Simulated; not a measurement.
# Charge state +2 of Sn_Zn in ZnS (F-43m)

How does the lattice of ZnS (F-43m) respond to Sn_Zn at charge +2, and which states lie at the filling edge? The model is a cell of 54 host atoms with 1 Zn taken out and 1 Sn put in.

Calculated with an electronic-structure code; plane-wave PAW DFT, r2SCAN; relaxation and single points of a defect supercell at fixed charge in a uniform background.

### Step 1. Set-up

The cell holds 54 atoms: 26 Zn, 27 S and 1 Sn. Cell: a = 11.435 Å, b = 11.435 Å, c = 11.435 Å, α = 60.0°, β = 60.0°, γ = 60.0°. It derives from ZnS (space group F-43m). Nearest the centre at fractional (0.667, 0.333, 0.667): Sn47 at 0.00 Å, S22 at 2.33 Å, S40 at 2.33 Å, S24 at 2.33 Å, S28 at 2.33 Å, Zn43 at 3.81 Å, Zn35 at 3.81 Å, Zn11 at 3.81 Å. The cell carries charge +2.

Known beforehand: the electronic dielectric constant, 6.09, and the static one, 9.21, computed on the host (DFPT, PBEsol, on the r2SCAN cell), and a cell off the functional's own equilibrium shifts the ionic part.

The cell's shortest repeat is 11.4 Å.

### Step 2. Relaxation, r2SCAN

Random displacements of about 0.05 Å break the site symmetry at the start, so that the relaxation can reach a distorted minimum if there is one. Forces are taken at one point at (¼, ¼, ¼). The cell holds 2 electrons fewer than the neutral one, with a uniform background that keeps it neutral on the whole.

Contents of qp2.relax/input.yaml:

```yaml
crystal:
  lattice:
    - [0.0, 8.08548368, 8.08548368]
    - [8.08548368, 0.0, 8.08548368]
    - [8.08548368, 8.08548368, 0.0]
  atoms:
    - { symbol: Zn, position: [0.0, 0.0, 0.0] }
    - { symbol: S, position: [0.25, 0.25, 0.25] }
    - { symbol: Zn, position: [0.0, 0.0, 0.33333333] }
    - { symbol: S, position: [0.25, 0.25, 0.58333333] }
    - { symbol: Zn, position: [0.0, 0.0, 0.66666667] }
    - { symbol: S, position: [0.25, 0.25, 0.91666667] }
    - { symbol: Zn, position: [0.0, 0.33333333, 0.0] }
    - { symbol: S, position: [0.25, 0.58333333, 0.25] }
    - { symbol: Zn, position: [0.0, 0.33333333, 0.33333333] }
    - { symbol: S, position: [0.25, 0.58333333, 0.58333333] }
    - { symbol: Zn, position: [0.0, 0.33333333, 0.66666667] }
    - { symbol: S, position: [0.25, 0.58333333, 0.91666667] }
    - { symbol: Zn, position: [0.0, 0.66666667, 0.0] }
    - { symbol: S, position: [0.25, 0.91666667, 0.25] }
    - { symbol: Zn, position: [0.0, 0.66666667, 0.33333333] }
    - { symbol: S, position: [0.25, 0.91666667, 0.58333333] }
    - { symbol: Zn, position: [0.0, 0.66666667, 0.66666667] }
    - { symbol: S, position: [0.25, 0.91666667, 0.91666667] }
    - { symbol: Zn, position: [0.33333333, 0.0, 0.0] }
    - { symbol: S, position: [0.58333333, 0.25, 0.25] }
    - { symbol: Zn, position: [0.33333333, 0.0, 0.33333333] }
    - { symbol: S, position: [0.58333333, 0.25, 0.58333333] }
    - { symbol: Zn, position: [0.33333333, 0.0, 0.66666667] }
    - { symbol: S, position: [0.58333333, 0.25, 0.91666667] }
    - { symbol: Zn, position: [0.33333333, 0.33333333, 0.0] }
    - { symbol: S, position: [0.58333333, 0.58333333, 0.25] }
    - { symbol: Zn, position: [0.33333333, 0.33333333, 0.33333333] }
    - { symbol: S, position: [0.58333333, 0.58333333, 0.58333333] }
    - { symbol: Zn, position: [0.33333333, 0.33333333, 0.66666667] }
    - { symbol: S, position: [0.58333333, 0.58333333, 0.91666667] }
    - { symbol: Zn, position: [0.33333333, 0.66666667, 0.0] }
    - { symbol: S, position: [0.58333333, 0.91666667, 0.25] }
    - { symbol: Zn, position: [0.33333333, 0.66666667, 0.33333333] }
    - { symbol: S, position: [0.58333333, 0.91666667, 0.58333333] }
    - { symbol: Zn, position: [0.33333333, 0.66666667, 0.66666667] }
    - { symbol: S, position: [0.58333333, 0.91666667, 0.91666667] }
    - { symbol: Zn, position: [0.66666667, 0.0, 0.0] }
    - { symbol: S, position: [0.91666667, 0.25, 0.25] }
    - { symbol: Zn, position: [0.66666667, 0.0, 0.33333333] }
    - { symbol: S, position: [0.91666667, 0.25, 0.58333333] }
    - { symbol: Zn, position: [0.66666667, 0.0, 0.66666667] }
    - { symbol: S, position: [0.91666667, 0.25, 0.91666667] }
    - { symbol: Zn, position: [0.66666667, 0.33333333, 0.0] }
    - { symbol: S, position: [0.91666667, 0.58333333, 0.25] }
    - { symbol: Zn, position: [0.66666667, 0.33333333, 0.33333333] }
    - { symbol: S, position: [0.91666667, 0.58333333, 0.58333333] }
    - { symbol: Sn, position: [0.66666667, 0.33333333, 0.66666667] }
    - { symbol: S, position: [0.91666667, 0.58333333, 0.91666667] }
    - { symbol: Zn, position: [0.66666667, 0.66666667, 0.0] }
    - { symbol: S, position: [0.91666667, 0.91666667, 0.25] }
    - { symbol: Zn, position: [0.66666667, 0.66666667, 0.33333333] }
    - { symbol: S, position: [0.91666667, 0.91666667, 0.58333333] }
    - { symbol: Zn, position: [0.66666667, 0.66666667, 0.66666667] }
    - { symbol: S, position: [0.91666667, 0.91666667, 0.91666667] }
  host:
    repeats: [3, 3, 3]
    atoms:
      - { symbol: Zn, position: [0.0, 0.0, 0.0] }
      - { symbol: S, position: [0.75, 0.75, 0.75] }
total_charge: 2
basis:
  ecutwfc: 500
  xc_grid: 2
hamiltonian:
  xc: r2scan
  pseudopotentials: { kind: paw, paw: { folder: soft_1 } }
kpoints:
  mp_grid: { grid: [1, 1, 1], shift: [0.25, 0.25, 0.25] }
scf:
  occupations: { method: fixed }
  max_iter: 100
output:
  forces: true
  charged_corrections:
    epsilon: 6.09
    static_epsilon: 9.21
    defect_position: [0.666667, 0.333333, 0.666667]
relax:
  f_tol: 0.02
  max_steps: 80
  random_displacement: { amplitude: 0.05, seed: 1001 }
checkpoint:
  write: "../qp2.relax.run"
  compress: false
  write_wavefunctions: true
  write_every: 100000
```

Run with:

```bash
$ dft run input.yaml --threads 4 --pin off --max-ram 15073MiB --backend cpu --events-out ev --progress --plain --runs-dir out
```

Numbers of over 12 decimals in the logs are rounded to 6 here.

What it wrote:

```text
[... repeated set-up lines and file paths are left out, and long positions are rounded to six places ...]
Engine: dft, aarch64-unknown-linux-gnu
Pseudopotentials: kind: paw
Pseudopotential: Zn, paw, valence charge 12, recommended cutoff 500 eV (meta_gga), soft_1/Zn.paw
Pseudopotential: S, paw, valence charge 6, recommended cutoff 500 eV (meta_gga), soft_1/S.paw
Pseudopotential: Sn, paw, valence charge 14, recommended cutoff 500 eV (meta_gga), soft_1/Sn.paw
Functional definition: r2SCAN
  parameter k0 = 0.174
  parameter k1 = 0.065
  parameter a1 = 4.9479
  exchange = r2scan_x(k0 = k0, k1 = k1, a1 = a1)
  correlation = r2scan_c
Crystal: 54 atoms, lattice volume = 1057.178 Å³
Basis set: ecut = 500 eV, 26813 PW (Γ), exchange–correlation on 180×180×180 points (8 copies of the dense FFT grid, shifted against one another)
Bands: 297, of which v1, the nominal top of the filled ones, is band 243 counted from 1 (242 counted from 0)
Symmetry: 1 space group operations
k-points: 1
Non-local potential: Zn, projectors of the file, l = 0: 2, l = 1: 2, l = 2: 3, l = 3: 1
Non-local potential: S, projectors of the file, l = 0: 2, l = 1: 2, l = 2: 1
Non-local potential: Sn, projectors of the file, l = 0: 2, l = 1: 2, l = 2: 2, l = 3: 1
PAW form: soft (Blöchl's): semilocal exchange-correlation on the pseudo side does not see the compensation charge
PAW frozen core: Zn, regenerated for the run's functional (the file was generated under x = pbe(κ = 0.804, μ = 0.219515), c = pbe(β = 0.066725))
PAW frozen core: S, regenerated for the run's functional (the file was generated under x = pbe(κ = 0.804, μ = 0.219515), c = pbe(β = 0.066725))
PAW frozen core: Sn, regenerated for the run's functional (the file was generated under x = pbe(κ = 0.804, μ = 0.219515), c = pbe(β = 0.066725))
PAW one-centre angular grid: Zn, 590 points (default); XC on 160 Gauss nodes
PAW one-centre angular grid: S, 302 points (default); XC on 160 Gauss nodes
PAW one-centre angular grid: Sn, 590 points (default); XC on 160 Gauss nodes
Initial density: superposition of atomic densities (chi_scale 0.1, normalization cell, long waves kept (reshape's long-wave potential 0.09 eV rms))
Initial wavefunctions: pseudopotential atomic-orbital guess
Functional: x = r2scan, c = r2scan; τ floored in thin density (d = 2e-4 eV/Å³)
SCF iter   1: F=—  HF=-117031.038582 eV  |F-HF|=—  |Δ(HF+E_count)|=         —  Δρ=7.00e-2  dr2=3.21e1  dr2_τ=4.04e-1  ethr=3.10e-3  ⟨swp⟩=5.0  Hψ=1079  notcnv=0  defer=51
preconditioner: auto → Resta (q_TF=auto, 2.397 Å⁻¹)  ε∞=5.1  [insulator: Δε(μ)=3.087 eV  Ē_g=12.474 eV  n_scr=258 (ndim 8)  ℏωp=25.2 eV  f_vac=0.000  ε∞_Penn≈5.1]
SCF iter   2: F=—  HF=-117024.745072 eV  |F-HF|=—  |Δ(HF+E_count)|=    6.29e0  Δρ=1.93e-2  dr2=4.69e0  dr2_τ=6.86e-2  ethr=3.10e-3  ⟨swp⟩=2.0  Hψ=541  notcnv=0  defer=52
SCF iter   3: F=—  HF=-117024.334108 eV  |F-HF|=—  |Δ(HF+E_count)|=   4.11e-1  Δρ=1.44e-2  dr2=2.01e0  dr2_τ=1.61e-2  ethr=9.64e-4  ⟨swp⟩=2.0  Hψ=539  notcnv=0  defer=52
SCF iter   4: F=—  HF=-117024.240115 eV  |F-HF|=—  |Δ(HF+E_count)|=   9.40e-2  Δρ=5.55e-3  dr2=2.18e-1  dr2_τ=1.97e-3  ethr=4.13e-4  ⟨swp⟩=4.0  Hψ=468  notcnv=0  defer=52
SCF iter   5: F=—  HF=-117024.280987 eV  |F-HF|=—  |Δ(HF+E_count)|=   4.09e-2  Δρ=2.01e-3  dr2=2.33e-2  dr2_τ=4.47e-4  ethr=4.48e-5  ⟨swp⟩=3.0  Hψ=565  notcnv=0  defer=52
SCF iter   6: F=—  HF=-117024.279716 eV  |F-HF|=—  |Δ(HF+E_count)|=   1.27e-3  Δρ=8.92e-4  dr2=4.86e-3  dr2_τ=3.99e-5  ethr=4.80e-6  ⟨swp⟩=2.0  Hψ=461  notcnv=0  defer=52
SCF iter   7: F=—  HF=-117024.280581 eV  |F-HF|=—  |Δ(HF+E_count)|=   8.65e-4  Δρ=3.73e-4  dr2=1.03e-3  dr2_τ=1.42e-5  ethr=1.00e-6  ⟨swp⟩=2.0  Hψ=460  notcnv=0  defer=52
SCF iter   8: F=—  HF=-117024.280529 eV  |F-HF|=—  |Δ(HF+E_count)|=   5.22e-5  Δρ=7.57e-5  dr2=4.08e-5  dr2_τ=6.88e-7  ethr=2.11e-7  ⟨swp⟩=2.0  Hψ=485  notcnv=0  defer=52
SCF iter   9: F=-117024.280556 eV  HF=-117024.280560 eV  |F-HF|=3.42e-6  |Δ(HF+E_count)|=   3.05e-5  Δρ=2.35e-5  dr2=4.47e-6  dr2_τ=1.18e-7  ethr=2.06e-9  ⟨swp⟩=5.0  Hψ=1267  notcnv=0
SCF 1 converged in 9 iterations: F = -117024.280556 eV  dr2 = 4.47e-6
  greatest PAW one-centre occupation: 0.991 electrons in one spin orbital (limit 2), on the Sn atom at site 46 (counted from 0), in its partial waves of l = 2
relax step   1: F+E_penalty+E_count = -117024.28055616 eV  Δ(F+E_penalty+E_count) = +0.000e0 eV  max|allowed force component| = 1.339e0 eV/Å  Δτ_max = 0.0000 Å  (9 SCF iters, dr2 threshold 1.00e-5 eV, accepted)
[... the SCF cycles and remarks between the steps are left out from here to the last step ...]
relax step   2: F+E_penalty+E_count = -117025.28432726 eV  Δ(F+E_penalty+E_count) = -1.004e0 eV  max|allowed force component| = 6.800e-1 eV/Å  Δτ_max = 0.1183 Å  (6 SCF iters, dr2 threshold 1.00e-4 eV, accepted)
relax step   3: F+E_penalty+E_count = -117025.53420703 eV  Δ(F+E_penalty+E_count) = -2.499e-1 eV  max|allowed force component| = 1.671e-1 eV/Å  Δτ_max = 0.0949 Å  (6 SCF iters, dr2 threshold 2.89e-5 eV, accepted)
relax step   4: F+E_penalty+E_count = -117025.54899044 eV  Δ(F+E_penalty+E_count) = -1.478e-2 eV  max|allowed force component| = 7.076e-2 eV/Å  Δτ_max = 0.0324 Å  (7 SCF iters, dr2 threshold 1.75e-6 eV, accepted)
relax step   5: F+E_penalty+E_count = -117025.55039185 eV  Δ(F+E_penalty+E_count) = -1.401e-3 eV  max|allowed force component| = 5.935e-2 eV/Å  Δτ_max = 0.0237 Å  (7 SCF iters, accepted)
relax step   6: F+E_penalty+E_count = -117025.55360822 eV  Δ(F+E_penalty+E_count) = -3.216e-3 eV  max|allowed force component| = 4.148e-3 eV/Å  Δτ_max = 0.0123 Å  (6 SCF iters, dr2 threshold 6.32e-7 eV, accepted)
iter 1 solved again at ethr=3.78e-11 eV; its pass at ethr=3.10e-3 eV (dr2=1.84e-7 eV) is discarded
SCF iter   1: F=—  HF=-117025.553608 eV  |F-HF|=—  |Δ(HF+E_count)|=         —  Δρ=4.12e-6  dr2=1.83e-7  dr2_τ=4.46e-9  ethr=3.78e-11  ⟨swp⟩=1.0  Hψ=751  notcnv=0  defer=49
SCF iter   2: F=-117025.553608 eV  HF=-117025.553608 eV  |F-HF|=3.07e-8  |Δ(HF+E_count)|=   2.79e-8  Δρ=2.28e-6  dr2=7.35e-8  dr2_τ=1.03e-9  ethr=2.06e-11  ⟨swp⟩=3.0  Hψ=1003  notcnv=0
SCF 7 converged in 2 iterations: F = -117025.553608 eV  dr2 = 7.35e-8
relax step   7: F+E_penalty+E_count = -117025.55360827 eV  Δ(F+E_penalty+E_count) = -5.405e-8 eV  max|allowed force component| = 4.175e-3 eV/Å  Δτ_max = 0.0000 Å  (2 SCF iters, accepted)
NSCF: frozen V_eff on 1 k-points
the band table was solved once a step of the walk had ended and its energy, with any forces and stress, was formed, with the checks that follow a solve (1321 applications of the Hamiltonian). They found nothing against the state; [...]
iter 1 solved again at ethr=1.51e-11 eV; its pass at ethr=3.10e-3 eV (dr2=7.34e-8 eV) is discarded
SCF iter   1: F=—  HF=-117025.553608 eV  |F-HF|=—  |Δ(HF+E_count)|=         —  Δρ=2.29e-6  dr2=7.35e-8  dr2_τ=1.03e-9  ethr=1.51e-11  ⟨swp⟩=1.0  Hψ=826  notcnv=0
SCF iter   2: F=-117025.553608 eV  HF=-117025.553608 eV  |F-HF|=1.78e-8  |Δ(HF+E_count)|=   2.31e-8  Δρ=1.54e-6  dr2=3.62e-8  dr2_τ=4.18e-10  ethr=1.51e-11  ⟨swp⟩=4.0  Hψ=788  notcnv=0
SCF 8 converged in 2 iterations: F = -117025.553608 eV  dr2 = 3.62e-8
NSCF: frozen V_eff on 1 k-points
the band table was solved once a step of the walk had ended and its energy, with any forces and stress, was formed, with the checks that follow a solve (919 applications of the Hamiltonian). They found nothing against the state; [...]
SCF converged after 2 iterations
Free energy (F): -117025.553608 eV
Harris-Foulkes:  -117025.553608 eV  (|F-HF|=1.78e-8)
Internal energy: -117025.553608 eV  (E = F + TS)
E sigma→0 (E₀):  -117025.553608 eV
Fermi energy:    5.738927 eV
--- Per-component energies (eV) ---
  E_band       = -118.215431
  E_kinetic    = 6810.569927
  E_local      = -60255.281336  (includes V_loc(G=0)·N_el)
  E_nonlocal   = 22550.774901
  E_hartree    = 23171.394576
  E_xc         = -4186.346644
  E_vxc        = -3803.739282  (∫ρ·V_xc dr)
  E_paw        = -70878.035000  (= ΣΔE_a)
  E_vpaw       = -11948.511481  (= ΣTr[D̂ρ^β])
  E_aug_tail   = 0.001960  (compensation charges beyond the density's cutoff)
  E_vtau       = 185.183007  (kinetic-family band-sum trace: ∫τ·v_τ [+ j·A + Jᵃ·Aᵃ] dr)
  E_ewald      = -34231.655575
  E_core_change = -6.976419  (= ΣΔE_core)
  E_smearing   = -0.000000  (= −TS)
  E_closure    = 0.000000  (closes the sum)
  E_deformation_potential = 24.223343  (in the stress; not in F)
  Σ components = -117025.553608   (vs F -117025.553608, Δ=0.00e0)
--- Forces (eV/Å), atoms counted from 1 ---
  atom   1  Zn    -0.00036017    -0.00007028     0.00117946
  atom   2  S     -0.00193759     0.00204910     0.00063294
  [... 8 atoms left out ...]
  atom  11  Zn    -0.00026970     0.00002361    -0.00013088
  [... 10 atoms left out ...]
  atom  22  S      0.00188226    -0.00119366     0.00418642
  [... 1 atom left out ...]
  atom  24  S      0.00068861     0.00170455     0.00024944
  atom  25  Zn    -0.00043268     0.00091849    -0.00014125
  [... 2 atoms left out ...]
  atom  28  S     -0.00383181     0.00006547    -0.00351448
  [... 6 atoms left out ...]
  atom  35  Zn     0.00205104    -0.00093792    -0.00065372
  [... 4 atoms left out ...]
  atom  40  S     -0.00027766    -0.00059578    -0.00088773
  [... 2 atoms left out ...]
  atom  43  Zn    -0.00172561    -0.00034928    -0.00106478
  [... 3 atoms left out ...]
  atom  47  Sn     0.00091956    -0.00058982    -0.00027264
  [... 5 atoms left out ...]
  atom  53  Zn     0.00243785     0.00208878     0.00250213
  [... 1 atom left out ...]
  max |Σ_I F_I| component: 7.52e-4 eV/Å
--- Charged-cell corrections in eV (Makov–Payne, q = +2.000 e, ε = 9.210) ---
  F (periodic)     = -117025.553608  (uncorrected; the corrections below are reported, never added to it)
  E_corr1          = +0.886569  (monopole, q²α_M/2εL)
  F Makov-Payne    = -117024.667039  (F + E_corr1; no measured alignment; for a localised charge, not one spread in a band: unchecked)
  no potential alignment in this run, which stands beside a crystal: run the host's input off dft write-host-input, and read the two finished runs by dft place-levels (neither reads a slab, a wire or a sheet, whose cell leaves a vacuum)
--- Band table (eV) ---
  k-point 0: bands = ["-16.9407", "-16.9405", "-16.9404", "-16.8360", [... 289 left out ...] "12.8761", "13.0254", "13.0500", "13.0505"]
--- Relaxed structure (7 steps of the walk, 7 accepted, 0 SCFs on fresh bases) ---
  F+E_penalty+E_count = -117025.55360827 eV   max|allowed force component| = 4.175e-3 eV/Å
  atoms:
    - { symbol: Zn, position: [0.001063, -0.001367, 0.001512] }
    - { symbol: S, position: [0.250662, 0.249216, 0.251072] }
    [... 8 atoms left out ...]
    - { symbol: Zn, position: [0.002847, 0.337733, 0.671228] }
    [... 10 atoms left out ...]
    - { symbol: S, position: [0.579632, 0.246540, 0.580001] }
    [... 1 atom left out ...]
    - { symbol: S, position: [0.581185, 0.248096, 0.924638] }
    - { symbol: Zn, position: [0.320689, 0.337648, 0.003851] }
    [... 2 atoms left out ...]
    - { symbol: S, position: [0.581180, 0.591187, 0.581533] }
    [... 6 atoms left out ...]
    - { symbol: Zn, position: [0.320707, 0.670327, 0.671067] }
    [... 4 atoms left out ...]
    - { symbol: S, position: [0.924272, 0.248192, 0.581465] }
    [... 2 atoms left out ...]
    - { symbol: Zn, position: [0.670805, 0.337737, 0.003304] }
    [... 3 atoms left out ...]
    - { symbol: Sn, position: [0.665795, 0.332677, 0.666160] }
    [... 5 atoms left out ...]
    - { symbol: Zn, position: [0.670789, 0.669698, 0.671194] }
    [... 1 atom left out ...]
```

It took 3.3 min on 4 threads of Arm Neoverse V1, shared host; peak memory 2.9 GiB.

Step by step:

```
step  energy less that of the first step (eV)  largest force component (eV/Å)
   1                                   0.0000                          1.3394
   2                                  -1.0038                          0.6800
   3                                  -1.2537                          0.1671
   4                                  -1.2684                          0.0708
   5                                  -1.2698                          0.0594
   6                                  -1.2731                          0.0041
   7                                  -1.2731                          0.0042
```

The atoms that moved most (Å, from the sites as typed, ahead of the random displacement, the mean shift of all atoms taken out):

```csv
atom,dx,dy,dz,length
Zn45,-0.076,-0.075,0.067,0.126
Zn29,0.066,-0.075,-0.075,0.125
Zn41,-0.075,0.065,-0.075,0.125
Zn9,-0.066,-0.072,0.066,0.118
Zn37,-0.070,0.065,-0.066,0.116
Zn51,-0.071,-0.065,0.064,0.116
Zn25,0.065,-0.070,-0.065,0.116
Zn35,0.064,-0.066,-0.071,0.116
```

The largest force component ends at 0.0042 eV/Å, within the tolerance of 0.02 eV/Å. The energy fell by 1.27 eV, counted from the randomly displaced start.

Neighbours of Sn47 at the end:

```csv
atom,distance (Å)
S22,2.413
S24,2.413
S40,2.413
S28,2.414
Zn5,3.903
Zn41,3.904
Zn51,3.904
Zn35,3.904
Zn29,3.904
Zn25,3.904
Zn45,3.904
Zn37,3.905
Zn9,3.905
Zn53,3.912
Zn11,3.913
Zn43,3.914
```

[end of part 1 of 2]

[Logs are printed without paths, hosts, clocks, repeated set-up lines and the standing remarks that a program may print on its own settings, such as how far it seeks lower states.]

[Hosts, paths, dates, database ids (printed as entryN), source tags and the programs' standing remarks are cut or masked in the printed files.]

[A defect's name tells the site on which it was built; relaxed atoms can leave that site.]

[For some hosts the program warned that the k-mesh of the response run may be too coarse for force constants and the static dielectric constant; such warnings are not shown here.]
